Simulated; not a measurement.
**V_C-Sb_C in C (Fd-3m), charge −2**

Aim: the structure, spin and electronic states of V_C-Sb_C in C (Fd-3m) with charge −2. The model is a cell of 128 host atoms with 1 site emptied and Sb put on another atom's site.

Method: plane-wave PAW DFT, PBEsol; relaxation and single points of a defect supercell at fixed charge in a uniform background.

## Step 1: Set-up

The cell holds 127 atoms: 126 C and 1 Sb. Its edges and angles: a = 10.052 Å, b = 10.052 Å, c = 10.052 Å, α = 60.0°, β = 60.0°, γ = 60.0°. It derives from C (space group Fd-3m). Nearest the centre at fractional (0.406, 0.531, 0.531): Sb54 at 0.77 Å, C53 at 1.94 Å, C55 at 1.94 Å, C85 at 1.94 Å, C84 at 1.94 Å, C78 at 1.94 Å, C61 at 1.94 Å, C56 at 2.63 Å. The cell carries charge −2.

Screening for the image-charge correction: ε∞ = 5.87, ε0 = 5.87, from a response run on this crystal (DFPT, PBEsol) at that run's own cell.

The cell's shortest repeat is 10.1 Å.

The total moment is held at 1 μB.

## Step 2: Geometry, PBEsol

Random displacements of about 0.05 Å break the site symmetry at the start, so that the relaxation can reach a distorted minimum if there is one. Forces are taken at one point at (¼, ¼, ¼). The cell holds 2 electrons more than the neutral one, with a uniform background that keeps it neutral on the whole. The electron count is odd, so at least one spin is unpaired; this run locks the moment at 1 μB.

Input file qm2_M1.relax/input.yaml:

```yaml
crystal:
  lattice:
    - [0.0, 1.77688093, 1.77688093]
    - [1.77688093, 0.0, 1.77688093]
    - [1.77688093, 1.77688093, 0.0]
  atoms:
    - { symbol: C, position: [0.0, 0.0, 0.0] }
    - { symbol: C, position: [0.25, 0.25, 0.25] }
  supercell: [4, 4, 4]
  defects: [{ vacancy: 84 }, { substitution: { at: 53, symbol: Sb } }]
total_charge: -2
basis:
  ecutwfc: 420
  xc_grid: 2
hamiltonian:
  xc: pbesol
  pseudopotentials: { kind: paw, paw: { folder: soft_1 }, xc_functional: pbe }
kpoints:
  mp_grid: { grid: [1, 1, 1], shift: [0.25, 0.25, 0.25] }
magnetization:
  spin_polarized: true
  initial_magnetization: 1
  spin_locking: { lock_magnetization: hard }
scf:
  occupations: { method: fixed }
  max_iter: 80
output:
  forces: true
  charged_corrections:
    epsilon: 5.87
    static_epsilon: 5.87
    defect_position: [0.40625, 0.53125, 0.53125]
relax:
  f_tol: 0.02
  max_steps: 80
  random_displacement: { amplitude: 0.05, seed: 4444 }
checkpoint:
  write: "../qm2_M1.relax.run"
  compress: false
  write_wavefunctions: true
  write_every: 100000
```

Launch:

```sh
dft run input.yaml --threads 4 --pin off --max-ram 15073MiB --backend cpu --events-out ev --progress --plain --runs-dir out
```

Numbers of over 12 decimals in the logs are rounded to 6 here.

What it wrote:

```text
[... repeated set-up lines and file paths are left out, and long positions are rounded to six places ...]
Engine: dft, aarch64-unknown-linux-gnu
Pseudopotentials: kind: paw
Pseudopotential: C, paw, valence charge 4, recommended cutoff 420 eV (normal), soft_1/C.paw
Pseudopotential: Sb, paw, valence charge 15, recommended cutoff 420 eV (normal), soft_1/Sb.paw
Functional definition: PBEsol
  exchange = pbesol_x
  correlation = pbesol_c
Crystal: 127 atoms, lattice volume = 718.100 Å³
Basis set: ecut = 420 eV, 14163 PW (Γ), exchange–correlation on 144×144×144 points (8 copies of the dense FFT grid, shifted against one another)
Bands: 388, of which v1, the nominal top of the filled ones, is band 261 counted from 1 (260 counted from 0)
Symmetry: 1 space group operations
k-points: 1
Non-local potential: C, projectors of the file, l = 0: 2, l = 1: 2, l = 2: 1
Non-local potential: Sb, projectors of the file, l = 0: 2, l = 1: 2, l = 2: 2, l = 3: 1
PAW form: soft (Blöchl's): semilocal exchange-correlation on the pseudo side does not see the compensation charge
PAW frozen core: C, regenerated for the run's functional, and the local potential with it (the file was generated under x = pbe(κ = 0.804, μ = 0.219515), c = pbe(β = 0.066725))
PAW frozen core: Sb, regenerated for the run's functional, and the local potential with it (the file was generated under x = pbe(κ = 0.804, μ = 0.219515), c = pbe(β = 0.066725))
PAW one-centre angular grid: C, 110 points (default); XC on 64 Gauss nodes
PAW one-centre angular grid: Sb, 590 points (default); XC on 64 Gauss nodes
Initial density: superposition of atomic densities (chi_scale 0.1, normalization cell, long waves kept (reshape's long-wave potential 0.25 eV rms))
Starting moments: Σ|m| = 1 μB on 127 of 127 sites
Initial wavefunctions: pseudopotential atomic-orbital guess
Functional: x = pbesol(κ = 0.804, μ = 0.123457), c = pbesol(β = 0.046)
SCF iter   1: F=—  HF=-37456.378819 eV  |F-HF|=—  |Δ(HF+E_count)|=         —  Δρ=7.25e-2 (↑7.25e-2 ↓7.23e-2)  dr2=1.22e2  dr2_m=6.53e-2  M=1.000 μB ∫|m|=1.003 μB  β_m=0.30  ethr=3.10e-3  ⟨swp⟩=5.0  Hψ=2618  notcnv=0  defer=246
preconditioner: auto → Resta (q_TF=auto, 2.586 Å⁻¹)  ε∞=4.3  [insulator: Δε(μ)=1.367 eV  Ē_g=17.159 eV  n_scr=180 (ndim 8)  ℏωp=31.3 eV  f_vac=0.000  ε∞_Penn≈4.3]
spin=Collinear: Resta preconditioning applied to the charge; magnetization (m = ρ↑ − ρ↓) channel mixes plain (no charge-response kernel on spin).
SCF iter   2: F=—  HF=-37434.781842 eV  |F-HF|=—  |Δ(HF+E_count)|=    2.16e1  Δρ=5.16e-2 (↑5.16e-2 ↓5.15e-2)  dr2=5.95e1  dr2_m=2.91e-2  M=1.000 μB ∫|m|=1.010 μB  β_m=0.65  ethr=3.10e-3  ⟨swp⟩=2.5  Hψ=1313  notcnv=0  defer=248
SCF iter   3: F=—  HF=-37413.003431 eV  |F-HF|=—  |Δ(HF+E_count)|=    2.18e1  Δρ=5.45e-3 (↑5.45e-3 ↓5.40e-3)  dr2=5.98e-1  dr2_m=1.31e-3  M=1.000 μB ∫|m|=1.056 μB  β_m=0.70  ethr=3.10e-3  ⟨swp⟩=3.0  Hψ=1340  notcnv=0  defer=243
SCF iter   4: F=—  HF=-37412.996960 eV  |F-HF|=—  |Δ(HF+E_count)|=   6.47e-3  Δρ=1.70e-3 (↑1.70e-3 ↓1.70e-3)  dr2=4.12e-2  dr2_m=2.92e-5  M=1.000 μB ∫|m|=1.066 μB  β_m=0.80  ethr=1.15e-4  ⟨swp⟩=4.0  Hψ=1416  notcnv=0  defer=251
SCF iter   5: F=—  HF=-37413.023994 eV  |F-HF|=—  |Δ(HF+E_count)|=   2.70e-2  Δρ=4.78e-4 (↑4.78e-4 ↓4.55e-4)  dr2=4.57e-3  dr2_m=3.98e-5  M=1.000 μB ∫|m|=1.068 μB  β_m=0.81  ethr=7.91e-6  ⟨swp⟩=3.0  Hψ=1065  notcnv=0  defer=251
SCF iter   6: F=—  HF=-37413.024874 eV  |F-HF|=—  |Δ(HF+E_count)|=   8.80e-4  Δρ=9.76e-5 (↑9.76e-5 ↓9.64e-5)  dr2=2.71e-4  dr2_m=1.13e-6  M=1.000 μB ∫|m|=1.069 μB  β_m=0.80  ethr=8.78e-7  ⟨swp⟩=3.0  Hψ=1065  notcnv=0  defer=251
SCF iter   7: F=—  HF=-37413.024904 eV  |F-HF|=—  |Δ(HF+E_count)|=   3.00e-5  Δρ=2.66e-5 (↑2.66e-5 ↓2.28e-5)  dr2=1.23e-5  dr2_m=1.44e-7  M=1.000 μB ∫|m|=1.069 μB  β_m=0.82  ethr=5.21e-8  ⟨swp⟩=3.0  Hψ=1019  notcnv=0  defer=251
SCF iter   8: F=-37413.024909 eV  HF=-37413.024909 eV  |F-HF|=8.50e-8  |Δ(HF+E_count)|=   5.44e-6  Δρ=6.62e-6 (↑5.98e-6 ↓6.62e-6)  dr2=7.46e-7  dr2_m=7.71e-9  M=1.000 μB ∫|m|=1.069 μB  ethr=1.92e-9  ⟨swp⟩=4.0  Hψ=1886  notcnv=0
SCF 1 converged in 8 iterations: F = -37413.024909 eV  dr2 = 7.46e-7
  greatest PAW one-centre occupation: 1.000 electrons in one spin orbital (limit 2), on the Sb atom at site 53 (counted from 0), in its partial waves of l = 2
relax step   1: F+E_penalty+E_count = -37413.02490935 eV  Δ(F+E_penalty+E_count) = +0.000e0 eV  max|allowed force component| = 2.351e1 eV/Å  Δτ_max = 0.0000 Å  (8 SCF iters, dr2 threshold 1.00e-5 eV, accepted)
[... the SCF cycles and remarks between the steps are left out from here to the last step ...]
relax step   2: F+E_penalty+E_count = -37432.71244085 eV  Δ(F+E_penalty+E_count) = -1.969e1 eV  max|allowed force component| = 1.059e1 eV/Å  Δτ_max = 0.1904 Å  (10 SCF iters, dr2 threshold 1.00e-4 eV, accepted)
relax step   3: F+E_penalty+E_count = -37438.13052782 eV  Δ(F+E_penalty+E_count) = -5.418e0 eV  max|allowed force component| = 6.245e0 eV/Å  Δτ_max = 0.1949 Å  (5 SCF iters, dr2 threshold 1.00e-4 eV, accepted)
relax step   4: F+E_penalty+E_count = -37440.27490923 eV  Δ(F+E_penalty+E_count) = -2.144e0 eV  max|allowed force component| = 2.335e0 eV/Å  Δτ_max = 0.1949 Å  (5 SCF iters, dr2 threshold 1.00e-4 eV, accepted)
relax step   5: F+E_penalty+E_count = -37440.84614552 eV  Δ(F+E_penalty+E_count) = -5.712e-1 eV  max|allowed force component| = 1.635e-1 eV/Å  Δτ_max = 0.1762 Å  (5 SCF iters, dr2 threshold 1.00e-4 eV, accepted)
relax step   6: F+E_penalty+E_count = -37440.84463236 eV  Δ(F+E_penalty+E_count) = +1.513e-3 eV  max|allowed force component| = 1.953e-1 eV/Å  Δτ_max = 0.0125 Å  (6 SCF iters, dr2 threshold 1.67e-6 eV, rejected (line search))
relax step   7: F+E_penalty+E_count = -37440.85437930 eV  Δ(F+E_penalty+E_count) = -8.234e-3 eV  max|allowed force component| = 7.198e-2 eV/Å  Δτ_max = 0.0063 Å  (6 SCF iters, accepted)
relax step   8: F+E_penalty+E_count = -37440.85620598 eV  Δ(F+E_penalty+E_count) = -1.827e-3 eV  max|allowed force component| = 1.707e-2 eV/Å  Δτ_max = 0.0029 Å  (6 SCF iters, accepted)
relax step   9: F+E_penalty+E_count = -37440.85633784 eV  Δ(F+E_penalty+E_count) = -1.319e-4 eV  max|allowed force component| = 8.269e-3 eV/Å  Δτ_max = 0.0004 Å  (5 SCF iters, accepted)
relax step  10: F+E_penalty+E_count = -37440.85638070 eV  Δ(F+E_penalty+E_count) = -4.286e-5 eV  max|allowed force component| = 3.568e-3 eV/Å  Δτ_max = 0.0003 Å  (5 SCF iters, accepted)
SCF iter   1: F=—  HF=-37440.856391 eV  |F-HF|=—  |Δ(HF+E_count)|=         —  Δρ=2.48e-5 (↑2.48e-5 ↓1.63e-5)  dr2=8.96e-6  dr2_m=7.59e-7  M=1.000 μB ∫|m|=1.030 μB  β_m=0.30  ethr=1.80e-8  ⟨swp⟩=4.0  Hψ=1339  notcnv=0  defer=244
SCF iter   2: F=—  HF=-37440.856390 eV  |F-HF|=—  |Δ(HF+E_count)|=   9.20e-7  Δρ=1.80e-5 (↑1.80e-5 ↓1.12e-5)  dr2=4.10e-6  dr2_m=4.33e-7  M=1.000 μB ∫|m|=1.030 μB  β_m=0.64  ethr=1.72e-9  ⟨swp⟩=1.0  Hψ=792  notcnv=0  defer=244
iter 3 did not close the SCF: its close was put off for a magnetic moment that had not settled (scf_convergence_deferred on its scf_iter line)
SCF iter   3: F=-37440.856390 eV  HF=-37440.856390 eV  |F-HF|=1.03e-8  |Δ(HF+E_count)|=   5.75e-7  Δρ=2.81e-6 (↑2.81e-6 ↓1.21e-6)  dr2=5.59e-8  dr2_m=1.46e-8  M=1.000 μB ∫|m|=1.030 μB  β_m=0.71  ethr=1.92e-11  ⟨swp⟩=2.5  Hψ=2557  notcnv=0
iter 4 did not close the SCF: its close was put off for a magnetic moment that had not settled (scf_convergence_deferred on its scf_iter line)
SCF iter   4: F=-37440.856390 eV  HF=-37440.856390 eV  |F-HF|=1.47e-9  |Δ(HF+E_count)|=   2.33e-8  Δρ=8.86e-7 (↑8.86e-7 ↓5.33e-7)  dr2=7.22e-9  dr2_m=1.21e-9  M=1.000 μB ∫|m|=1.030 μB  β_m=0.85  ethr=1.07e-11  ⟨swp⟩=1.5  Hψ=1821  notcnv=0
SCF iter   5: F=-37440.856390 eV  HF=-37440.856390 eV  |F-HF|=1.60e-10  |Δ(HF+E_count)|=   2.84e-9  Δρ=1.28e-7 (↑1.27e-7 ↓1.28e-7)  dr2=4.00e-10  dr2_m=4.72e-12  M=1.000 μB ∫|m|=1.030 μB  ethr=1.39e-12  ⟨swp⟩=1.0  Hψ=1827  notcnv=0
SCF 11 converged in 5 iterations: F = -37440.856390 eV  dr2 = 4.00e-10
relax step  11: F+E_penalty+E_count = -37440.85638972 eV  Δ(F+E_penalty+E_count) = -9.020e-6 eV  max|allowed force component| = 1.530e-3 eV/Å  Δτ_max = 0.0001 Å  (5 SCF iters, accepted)
NSCF: frozen V_eff on 1 k-points
the band table was solved once a step of the walk had ended and its energy, with any forces and stress, was formed, with the checks that follow a solve (3594 applications of the Hamiltonian). They found nothing against the state; [...]
SCF converged after 5 iterations
Magnetization: 1.0000 μB (261.0000 up, 260.0000 down)
Absolute magnetization: 1.0319 μB (∫|ρ↑−ρ↓|, with the PAW one-centre terms)
Spin contamination: 0.0001 ħ² per cell (⟨S²⟩ above its minimum at these occupations)
Per-site moments (μB) at R_I (Å): [(0.00160422, 0.632503), (0.00148985, 0.633114), (0.00114403, 0.632114), [... 124 left out ...]
Free energy (F): -37440.856390 eV
Harris-Foulkes:  -37440.856390 eV  (|F-HF|=1.60e-10)
Internal energy: -37440.856390 eV  (E = F + TS)
E sigma→0 (E₀):  -37440.856390 eV
Fermi energy:    18.188783 (↑ 18.188783, ↓ 15.126129) eV
--- Per-component energies (eV) ---
  E_band       = 2306.605584
  E_kinetic    = 11624.461739
  E_local      = -8166.618131  (includes V_loc(G=0)·N_el)
  E_nonlocal   = 3305.871481
  E_hartree    = 2226.556791
  E_xc         = -6117.174086
  E_vxc        = -7550.651783  (∫ρ·V_xc dr)
  E_paw        = -16588.133161  (= ΣΔE_a)
  E_vpaw       = -1359.574044  (= ΣTr[D̂ρ^β])
  E_aug_tail   = 0.002722  (compensation charges beyond the density's cutoff)
  E_ewald      = -23728.814260
  E_core_change = 2.990516  (= ΣΔE_core)
  E_smearing   = -0.000000  (= −TS)
  E_closure    = -0.000000  (closes the sum)
  E_deformation_potential = -44.197910  (in the stress; not in F)
  Σ components = -37440.856390   (vs F -37440.856390, Δ=0.00e0)
--- Forces (eV/Å), atoms counted from 1 ---
  atom   1  C     -0.00015758    -0.00056556     0.00044846
  atom   2  C      0.00038121    -0.00017209    -0.00013434
  [... 50 atoms left out ...]
  atom  53  C      0.00012740    -0.00065124    -0.00080332
  atom  54  Sb     0.00026886     0.00046973     0.00079582
  atom  55  C      0.00013867     0.00014852     0.00039019
  [... 5 atoms left out ...]
  atom  61  C      0.00118832    -0.00072475    -0.00018788
  [... 16 atoms left out ...]
  atom  78  C     -0.00005733     0.00023601     0.00066944
  [... 5 atoms left out ...]
  atom  84  C      0.00086276    -0.00010514     0.00021422
  atom  85  C      0.00033517    -0.00031717     0.00012616
  atom  86  C      0.00017251    -0.00063199     0.00010244
  [... 3 atoms left out ...]
  atom  90  C      0.00025244     0.00021025    -0.00097452
  [... 1 atom left out ...]
  atom  92  C     -0.00053142     0.00007712    -0.00068405
  [... 35 atoms left out ...]
  max |Σ_I F_I| component: 2.52e-6 eV/Å
--- Charged-cell corrections in eV (Makov–Payne, q = -2.000 e, ε = 5.870) ---
  F (periodic)     = -37440.856390  (uncorrected; the corrections below are reported, never added to it)
  E_corr1          = +1.582420  (monopole, q²α_M/2εL)
  F Makov-Payne    = -37439.273970  (F + E_corr1; no measured alignment; for a localised charge, not one spread in a band: unchecked)
  no potential alignment in this run, which stands beside a crystal: run the host's input off dft write-host-input, and read the two finished runs by dft place-levels (neither reads a slab, a wire or a sheet, whose cell leaves a vacuum)
--- Band table (eV) ---
  k-point 0 ↑: bands = ["-14.3218", "-14.3209", "-14.1629", "-14.1558", [... 380 left out ...] "24.6633", "24.6789", "24.7042", "24.7104"]
  k-point 0 ↓: bands = ["-14.3174", "-14.3171", "-14.1606", "-14.1531", [... 380 left out ...] "24.6830", "24.6959", "24.7211", "24.7255"]
--- Relaxed structure (11 steps of the walk, 10 accepted, 0 SCFs on fresh bases) ---
  F+E_penalty+E_count = -37440.85638972 eV   max|allowed force component| = 1.530e-3 eV/Å
  atoms:
    - { symbol: C, position: [-0.001281, 0.000343, 0.000401] }
    - { symbol: C, position: [0.061557, 0.062943, 0.062652] }
    [... 50 atoms left out ...]
    - { symbol: C, position: [0.248873, 0.490462, 0.490317] }
    - { symbol: Sb, position: [0.405304, 0.531887, 0.531176] }
    - { symbol: C, position: [0.249930, 0.490153, 0.769685] }
    [... 5 atoms left out ...]
    - { symbol: C, position: [0.249190, 0.770127, 0.490334] }
    [... 16 atoms left out ...]
    - { symbol: C, position: [0.560516, 0.293434, 0.572946] }
    [... 5 atoms left out ...]
    - { symbol: C, position: [0.561529, 0.572698, 0.292824] }
    - { symbol: C, position: [0.561748, 0.572768, 0.572548] }
    - { symbol: C, position: [0.499753, 0.501954, 0.755642] }
    [... 3 atoms left out ...]
    - { symbol: C, position: [0.500121, 0.755681, 0.242071] }
    [... 1 atom left out ...]
    - { symbol: C, position: [0.500264, 0.755356, 0.501876] }
    [... 35 atoms left out ...]
```

Wall time 4.5 min (4 threads of Arm Neoverse V2, shared host); peak memory 3.3 GiB.

Step by step:

| step | energy less that of the first step (eV) | largest force component (eV/Å) |
| --- | --- | --- |
| 1 | 0.0000 | 23.5081 |
| 2 | -19.6875 | 10.5931 |
| 3 | -25.1056 | 6.2453 |
| 4 | -27.2500 | 2.3345 |
| 5 | -27.8212 | 0.1635 |
| 6 | -27.8197 | 0.1953 |
| 7 | -27.8295 | 0.0720 |
| 8 | -27.8313 | 0.0171 |
| 9 | -27.8314 | 0.0083 |
| 10 | -27.8315 | 0.0036 |
| 11 | -27.8315 | 0.0015 |

Relaxation step 6 was tried and not accepted.

The atoms that moved most (Å, from the sites as typed, ahead of the random displacement):

| atom | dx | dy | dz | length |
| --- | --- | --- | --- | --- |
| Sb54 | -0.441 | 0.439 | 0.443 | 0.763 |
| C84 | -0.068 | -0.145 | 0.067 | 0.174 |
| C53 | -0.137 | -0.075 | -0.075 | 0.173 |
| C85 | 0.144 | 0.068 | 0.069 | 0.173 |
| C61 | 0.074 | -0.073 | 0.138 | 0.173 |
| C78 | -0.062 | 0.062 | -0.149 | 0.172 |
| C55 | 0.069 | 0.141 | -0.069 | 0.172 |
| C48 | 0.022 | 0.050 | -0.048 | 0.073 |

The largest force component ends at 0.0015 eV/Å, within the tolerance of 0.02 eV/Å. The energy fell by 27.83 eV, counted from the randomly displaced start.

The atoms nearest to the centre after the run:

```
atom  distance (Å)
Sb54         0.009
 C78         2.058
 C85         2.065
 C84         2.065
 C55         2.068
 C61         2.073
 C53         2.076
 C86         2.690
 C92         2.691
 C79         2.693
 C77         2.693
 C90         2.694
 C83         2.695
 C52         2.695
 C56         2.696
 C46         2.696
```

[end of part 1 of 2]

[Logs are printed without paths, hosts, clocks, repeated set-up lines and the standing remarks that a program may print on its own settings, such as how far it seeks lower states.]

[Hosts, paths, dates, database ids (printed as entryN), source tags and the programs' standing remarks are cut or masked in the printed files.]

[A defect's name tells the site on which it was built; relaxed atoms can leave that site.]

[For some hosts the program warned that the k-mesh of the response run may be too coarse for force constants and the static dielectric constant; such warnings are not shown here.]
